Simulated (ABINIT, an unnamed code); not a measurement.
**SnS2 (Berndtite-2T): bands and cutoff in G0W0 with ABINIT**

What does each rung of G0W0 on SnS2 (Berndtite-2T) cost, and what does it buy?

Program: ABINIT 10.8.3. Level of theory: PBE and many-body steps on it, plane waves. Results are calculated unless marked as measured.

The database entry behind the starting cell differs from later determinations by our own check (c about 0.5 % short), so it need not match the best structure at ambient conditions.

### 1. Set-up

It takes space group P-3m1 (No. 164, trigonal). Conventional cell: a = 3.639 Å, b = 3.639 Å, c = 5.868 Å, α = 90.00°, β = 90.00°, γ = 120.00°. Sn has 6 S at 2.56 Å nearest. Nearest to S lie 3 Sn at 2.56 Å. Farther neighbours and most contacts between anions are not listed.

The cell and positions come from the Crystallography Open Database and are kept as given unless a step says otherwise.

### 2. Empty states on the mesh, 3×3×4 mesh, 457 bands

This step: ABINIT 10.8.3; DFT, PBE, plane waves, norm-conserving pseudopotentials.

The sums over transitions need many empty states on a uniform mesh; this step solves for them.

Input file run.abi:

```
acell 3*1.0 Angstrom
rprim 
  3.639000000016 -0.000000000004 0.000000000000
  -1.819500000005 3.151466444388 0.000000000000
  0.000000000000 0.000000000000 5.868000000000
ntypat 2
znucl 50 16
natom 3
typat 1 2 2
xred 
  0.000000000000 0.000000000000 0.000000000000
  0.333333333333 0.666666666667 0.250000000000
  0.666666666667 0.333333333333 0.750000000000
pp_dirpath "pseudos"
pseudos "Sn.upf, S.upf"
ecut 38
ngkpt 3 3 4
nshiftk 1
shiftk 0 0 0
kptopt 1
chksymbreak 0
irdden 1
istwfk *1
nband 457
prtvol 0
optdriver 6
gwr_task "HDIAGO"
paral_kgb 0
occopt 1
indata_prefix "in"
outdata_prefix "out"
tmpdata_prefix "tmp"
```

Command:

```sh
> OMP_NUM_THREADS=1 mpirun -n 8 abinit run.abi > log
```

Output:

```text
.Version 10.8.3 of ABINIT. v10.8.2 released Aug 2026.

 Symmetries : space group P-3 m 1 (#164); Bravais hP (primitive hexag.)
[... echo of the input left out ...]
== DATASET  1 ==================================================================
-   mpi_nproc: 8, omp_nthreads: 1 (-1 if OMP is not activated)

--- !DatasetInfo
iteration_state: {dtset: 1, }
dimensions: {natom: 3, nkpt: 10, mband: 457, nsppol: 1, nspinor: 1, nspden: 1, mpw: 5155, }
cutoff_energies: {ecut:  38.0, pawecutdg:  -1.0, }
[...]
Indirect band gap semiconductor
 Fundamental gap:     1.733 (eV)
   VBM:     4.862 (eV) at k: [ 0.0000E+00,  0.0000E+00,  0.0000E+00]
   CBM:     6.594 (eV) at k: [-3.3333E-01,  0.0000E+00,  2.5000E-01]
 Direct gap:         1.967 (eV) at k: [ 0.0000E+00,  0.0000E+00,  0.0000E+00]

== END DATASET(S) ==============================================================
================================================================================

 -outvars: echo values of variables after computation  --------
           etotal      0.0000000000E+00
            nband         457
             nkpt          10
          spgroup         164
 [... the other variables as echoed above ...]

 Calculation completed.
```

The job ended after 6.8 min (8 MPI ranks of Arm Neoverse N1, shared host; peak memory 12 GiB).

This step gave:

```yaml
gap: 1.733 eV
k_of_the_valence_top: 0, 0, 0
k_of_the_conduction_bottom: -0.3333, 0, 0.25
least_direct_gap: 1.967 eV
k_points_computed: 10
lowest_point_of_the_top_converged_band_above_the_valence_top: 188.3102 eV
```

On this mesh the gap is 1.733 eV.

The density comes from a self-consistent run that is not shown.

### 3. Screening, 3×3×4 mesh, 71 bands, screening to 95.2 eV

The RPA dielectric matrix is built and inverted for each q.

This step: RPA screening on PBE, plane waves, norm-conserving pseudopotentials.

Changes to run.abi since step 2:

```diff
@@ -21,10 +21,11 @@
 chksymbreak 0
-irdden 1
 istwfk *1
-nband 457
-prtvol 0
-optdriver 6
-gwr_task "HDIAGO"
-paral_kgb 0
 occopt 1
+irdwfk 1
+optdriver 3
+nband 71
+ecuteps 3.5
+inclvkb 2
+awtr 1
+symchi 1
 indata_prefix "in"
```

Output:

```text
.Version 10.8.3 of ABINIT. v10.8.2 released Aug 2026.

 Symmetries : space group P-3 m 1 (#164); Bravais hP (primitive hexag.)
[... echo of the input left out ...]
== DATASET  1 ==================================================================
-   mpi_nproc: 8, omp_nthreads: 1 (-1 if OMP is not activated)

--- !DatasetInfo
iteration_state: {dtset: 1, }
dimensions: {natom: 3, nkpt: 10, mband: 71, nsppol: 1, nspinor: 1, nspden: 1, mpw: 5155, }
cutoff_energies: {ecut:  38.0, pawecutdg:  -1.0, }
electrons: {nelect:   3.40000000E+01, charge:   0.00000000E+00, occopt:   1.00000000E+00, tsmear:   1.00000000E-02, }

 SCREENING: Calculation of the susceptibility and dielectric matrices

 Based on a program developped by R.W. Godby, V. Olevano, G. Onida, and L. Reining.
 Incorporated in ABINIT by V. Olevano, G.-M. Rignanese, and M. Torrent.
.Using double precision arithmetic ; gwpc =  8

[... cell and pseudopotentials left out ...]
--------------------------------------------------------------------------------

 ==== K-mesh for the wavefunctions ====
 Number of points in the irreducible wedge :    10
[... list of points left out ...]
 Together with 12 symmetry operations and time-reversal symmetry
 yields    36 points in the full Brillouin Zone.

 ==== Q-mesh for the screening function ====
 Number of points in the irreducible wedge :    10
[... list of points left out ...]
 Together with 12 symmetry operations and time-reversal symmetry
 yields    36 points in the full Brillouin Zone.

 setmesh: FFT mesh size selected  =    24x   24x   40
          total number of points  =        23040

 vcoul_init : cutoff-mode = AUXILIARY_FUNCTION
 q-points for optical limit:   1
     1)      0.000010    0.000020    0.000030

- screening: taking advantage of time-reversal symmetry
- Maximum band index for partially occupied states nbvw = 17
- Remaining bands to be divided among processors   nbcw = 54
- Number of bands treated by each node ~6

 Number of electrons calculated from density =   34.0000; Expected =   34.0000
 average of density, n =  0.074868
 r_s =    1.4719
 omega_plasma =   26.3939 [eV]

 calculating chi0 at frequencies [eV] :
  1    0.000000E+00    0.000000E+00
  2    0.000000E+00    2.639395E+01

--------------------------------------------------------------------------------
  q-point number  1        q = ( 0.000000, 0.000000, 0.000000) [r.l.u.]
--------------------------------------------------------------------------------
[... chi0 elements left out ...]
 For q-point:  0.000010 0.000020 0.000030
  dielectric constant =  10.8249
  dielectric constant without local fields =  12.6034

  Average fulfillment of the sum rule on Im[epsilon] for q-point    1 :     46.67  [%]
[... wings left out ...]
  q-point number  2        q = ( 0.333333, 0.000000, 0.000000) [r.l.u.]
--------------------------------------------------------------------------------
[... chi0 elements left out ...]
  Average fulfillment of the sum rule on Im[epsilon] for q-point    2 :     52.23  [%]

 [... 8 further q-points ...]
```

Elapsed: 36 s, on 8 MPI ranks; peak memory 1.5 GiB.

Numbers from this step:

```yaml
eps_infinity_with_local_fields_on_this_mesh_along_the_program_s_q_direction: 10.82
the_same_without_local_fields: 12.60
plasma_frequency: 26.39 eV
plane_waves_in_the_screening_matrix: 135
```

Local fields lower ε∞ by 14 %. On a Γ-centred mesh this coarse the value itself is usually too large, while a short band sum pulls it down.

### 4. 71 bands, 95.2 eV

The self-energy is evaluated for the states that the input lists, and the levels follow from it, in one-shot runs by the linearised quasiparticle equation.

This step: G0W0 on PBE, plane waves, norm-conserving pseudopotentials.

Changes to run.abi since step 3:

```diff
@@ -24,8 +24,17 @@
 irdwfk 1
-optdriver 3
+optdriver 4
 nband 71
+gwcalctyp 0
+ecutsigx 38
+symsigma 1
+nkptgw 2
+kptgw 
+  0.0000000000 0.0000000000 0.0000000000
+  -0.3333333333 0.0000000000 0.2500000000
+bdgw 
+  15 19
+  16 19
 ecuteps 3.5
-inclvkb 2
-awtr 1
-symchi 1
+irdscr 1
+ppmodel 1
 indata_prefix "in"
```

Output:

```text
.Version 10.8.3 of ABINIT. v10.8.2 released Aug 2026.

 Symmetries : space group P-3 m 1 (#164); Bravais hP (primitive hexag.)
[... echo of the input left out ...]
== DATASET  1 ==================================================================
-   mpi_nproc: 8, omp_nthreads: 1 (-1 if OMP is not activated)

--- !DatasetInfo
iteration_state: {dtset: 1, }
dimensions: {natom: 3, nkpt: 10, mband: 71, nsppol: 1, nspinor: 1, nspden: 1, mpw: 5155, }
cutoff_energies: {ecut:  38.0, pawecutdg:  -1.0, }
electrons: {nelect:   3.40000000E+01, charge:   0.00000000E+00, occopt:   1.00000000E+00, tsmear:   1.00000000E-02, }

 SIGMA: Calculation of the GW corrections

 Based on a program developped by R.W. Godby, V. Olevano, G. Onida, and L. Reining.
 Incorporated in ABINIT by V. Olevano, G.-M. Rignanese, and M. Torrent.
.Using double precision arithmetic ; gwpc =  8

[... cell and pseudopotentials left out ...]
--------------------------------------------------------------------------------

 ==== K-mesh for the wavefunctions ====
 Number of points in the irreducible wedge :    10
[... list of points left out ...]
 Together with 12 symmetry operations and time-reversal symmetry
 yields    36 points in the full Brillouin Zone.

 ==== Q-mesh for screening function ====
 Number of points in the irreducible wedge :    10
[... list of points left out ...]
 Together with 12 symmetry operations and time-reversal symmetry
 yields    36 points in the full Brillouin Zone.

 vcoul_init : cutoff-mode = AUXILIARY_FUNCTION
 q-points for optical limit:   1
     1)      0.000010    0.000020    0.000030
 setmesh: FFT mesh size selected  =    36x   36x   64
          total number of points  =        82944

 Number of electrons calculated from density =   34.0000; Expected =   34.0000
 average of density, n =  0.074868
 r_s =    1.4719
 omega_plasma =   26.3939 [eV]

 === KS Band Gaps ===
  >>>> For spin  1
   Minimum direct gap =   1.9668 [eV], located at k-point      :   0.0000  0.0000  0.0000
   Fundamental gap    =   1.7326 [eV], Top of valence bands at :   0.0000  0.0000  0.0000
                                       Bottom of conduction at :  -0.3333  0.0000  0.2500
 SIGMA fundamental parameters:
 PLASMON POLE MODEL  1
 number of plane-waves for SigmaX                 5155
 number of plane-waves for SigmaC and W            135
 number of plane-waves for wavefunctions          5155
 number of bands                                    71
 number of independent spin polarizations            1
 number of spinorial components                      1
 number of k-points in IBZ                          10
 number of q-points in IBZ                          10
 number of symmetry operations                      12
 number of k-points in BZ                           36
 number of q-points in BZ                           36
 number of frequencies for dSigma/dE                 9
 frequency step for dSigma/dE [eV]                0.25
 number of omega for Sigma on real axis              0
 max omega for Sigma on real axis  [eV]           0.00
 zcut for avoiding poles [eV]                     0.10

 EPSILON^-1 parameters (SCR file):
 dimension of the eps^-1 matrix on file            135
 dimension of the eps^-1 matrix used               135
 number of plane-waves for wavefunctions          5155
 number of bands                                    71
 number of q-points in IBZ                          10
 number of frequencies                               2
 number of real frequencies                          1
 number of imag frequencies                          1

 matrix elements of self-energy operator (all in [eV])

 Perturbative Calculation

--- !SelfEnergy_ee
iteration_state: {dtset: 1, }
kpoint     : [   0.000,    0.000,    0.000, ]
spin       : 1
KS_gap     :    1.967
QP_gap     :    2.988
Delta_QP_KS:    1.021
data: !SigmaeeData |
     Band     E0 <VxcDFT>   SigX SigC(E0)      Z dSigC/dE  Sig(E)    E-E0       E
       15   4.476 -13.684 -16.146   2.306   0.777  -0.287 -13.805  -0.121   4.354
       16   4.476 -13.684 -16.146   2.306   0.777  -0.287 -13.805  -0.121   4.354
       17   4.862 -13.525 -15.648   2.020   0.782  -0.279 -13.606  -0.081   4.781
       18   6.828 -13.105  -9.127  -2.816   0.809  -0.236 -12.165   0.940   7.769
       19   8.516 -10.945  -6.271  -3.671   0.818  -0.223 -10.125   0.820   9.336

--- !SelfEnergy_ee
iteration_state: {dtset: 1, }
kpoint     : [  -0.333,    0.000,    0.250, ]
spin       : 1
KS_gap     :    2.150
QP_gap     :    3.198
Delta_QP_KS:    1.048
data: !SigmaeeData |
     Band     E0 <VxcDFT>   SigX SigC(E0)      Z dSigC/dE  Sig(E)    E-E0       E
       16   4.028 -13.011 -15.554   2.319   0.779  -0.284 -13.186  -0.175   3.853
       17   4.444 -13.515 -15.948   2.254   0.778  -0.285 -13.655  -0.140   4.304
       18   6.594 -12.705  -8.907  -2.672   0.806  -0.240 -11.797   0.908   7.502
       19   9.768 -11.195  -6.414  -3.740   0.812  -0.232 -10.350   0.845  10.613

== END DATASET(S) ==============================================================
================================================================================

 -outvars: echo values of variables after computation  --------
           etotal      0.0000000000E+00
            nband          71
             nkpt          10
          spgroup         164
 [... the other variables as echoed above ...]

 Calculation completed.
```

It took 8.1 s on 8 MPI ranks; peak memory 0.99 GiB.

Numbers from this step:

| Property | Result |
| --- | --- |
| G0W0 gap on the points computed | 2.721 eV |
| starting gap on the mesh | 1.733 eV |
| k of the valence top | 0, 0, 0 |
| k of the conduction bottom | -0.3333, 0, 0.25 |
| Z at the valence top | 0.782 |
| Z at the conduction bottom | 0.806 |
| least direct G0W0 gap on the computed points | 2.988 eV |

The gap on the mesh goes from 1.73 eV to 2.72 eV, a correction of +0.99 eV.

### 5. Screening, 3×3×4 mesh, 193 bands, screening to 176.9 eV

This step: RPA screening on PBE, plane waves, norm-conserving pseudopotentials.

Changes to run.abi since step 4:

```diff
@@ -24,17 +24,8 @@
 irdwfk 1
-optdriver 4
-nband 71
-gwcalctyp 0
-ecutsigx 38
-symsigma 1
-nkptgw 2
-kptgw 
-  0.0000000000 0.0000000000 0.0000000000
-  -0.3333333333 0.0000000000 0.2500000000
-bdgw 
-  15 19
-  16 19
-ecuteps 3.5
-irdscr 1
-ppmodel 1
+optdriver 3
+nband 193
+ecuteps 6.5
+inclvkb 2
+awtr 1
+symchi 1
 indata_prefix "in"
```

Output:

```text
.Version 10.8.3 of ABINIT. v10.8.2 released Aug 2026.

 Symmetries : space group P-3 m 1 (#164); Bravais hP (primitive hexag.)
[... echo of the input left out ...]
== DATASET  1 ==================================================================
-   mpi_nproc: 8, omp_nthreads: 1 (-1 if OMP is not activated)

--- !DatasetInfo
iteration_state: {dtset: 1, }
dimensions: {natom: 3, nkpt: 10, mband: 193, nsppol: 1, nspinor: 1, nspden: 1, mpw: 5155, }
cutoff_energies: {ecut:  38.0, pawecutdg:  -1.0, }
electrons: {nelect:   3.40000000E+01, charge:   0.00000000E+00, occopt:   1.00000000E+00, tsmear:   1.00000000E-02, }

 SCREENING: Calculation of the susceptibility and dielectric matrices

 Based on a program developped by R.W. Godby, V. Olevano, G. Onida, and L. Reining.
 Incorporated in ABINIT by V. Olevano, G.-M. Rignanese, and M. Torrent.
.Using double precision arithmetic ; gwpc =  8

[... cell and pseudopotentials left out ...]
--------------------------------------------------------------------------------

 ==== K-mesh for the wavefunctions ====
 Number of points in the irreducible wedge :    10
[... list of points left out ...]
 Together with 12 symmetry operations and time-reversal symmetry
 yields    36 points in the full Brillouin Zone.

 ==== Q-mesh for the screening function ====
 Number of points in the irreducible wedge :    10
[... list of points left out ...]
 Together with 12 symmetry operations and time-reversal symmetry
 yields    36 points in the full Brillouin Zone.

 setmesh: FFT mesh size selected  =    24x   24x   45
          total number of points  =        25920

 vcoul_init : cutoff-mode = AUXILIARY_FUNCTION
 q-points for optical limit:   1
     1)      0.000010    0.000020    0.000030

- screening: taking advantage of time-reversal symmetry
- Maximum band index for partially occupied states nbvw = 17
- Remaining bands to be divided among processors   nbcw = 176
- Number of bands treated by each node ~22

 Number of electrons calculated from density =   34.0000; Expected =   34.0000
 average of density, n =  0.074868
 r_s =    1.4719
 omega_plasma =   26.3939 [eV]

 calculating chi0 at frequencies [eV] :
  1    0.000000E+00    0.000000E+00
  2    0.000000E+00    2.639395E+01

--------------------------------------------------------------------------------
  q-point number  1        q = ( 0.000000, 0.000000, 0.000000) [r.l.u.]
--------------------------------------------------------------------------------
[... chi0 elements left out ...]
 For q-point:  0.000010 0.000020 0.000030
  dielectric constant =  10.8508
  dielectric constant without local fields =  12.6274

  Average fulfillment of the sum rule on Im[epsilon] for q-point    1 :     74.98  [%]
[... wings left out ...]
  q-point number  2        q = ( 0.333333, 0.000000, 0.000000) [r.l.u.]
--------------------------------------------------------------------------------
[... chi0 elements left out ...]
  Average fulfillment of the sum rule on Im[epsilon] for q-point    2 :     78.67  [%]

 [... 8 further q-points ...]
```

Run time: 3 min. Hardware: 8 MPI ranks; peak memory 2.2 GiB.

This step gave:

* ε∞ with local fields, on this mesh, along the program's q direction: 10.85
* the same without local fields: 12.63
* plasma frequency: 26.39 eV
* plane waves in the screening matrix: 373

(Part 1 of 2 ends here.)

[Paths, hosts, dates, memory and timing lines, banners, echoed tables and standing remarks are left out of the program output.]

[Logs are printed without paths, hosts, clocks, repeated set-up lines and the standing remarks that a program may print on its own settings, such as how far it seeks lower states.]

[Runs of the session that timed out or met a known fault of the program may be left out.]

[Hosts, paths, dates, database ids (printed as entryN), source tags and the programs' standing remarks are cut or masked in the printed files.]

[G0W0 gaps are taken among the corrected bands and points alone; a level outside them can change the order at an edge.]

[Where the unnamed code stands beside ABINIT at settings called matched, ABINIT's density can come from a denser mesh and the files from another edition; pairs whose starting gaps differed by over 0.03 eV were left out, so agreement reads better than it is.]
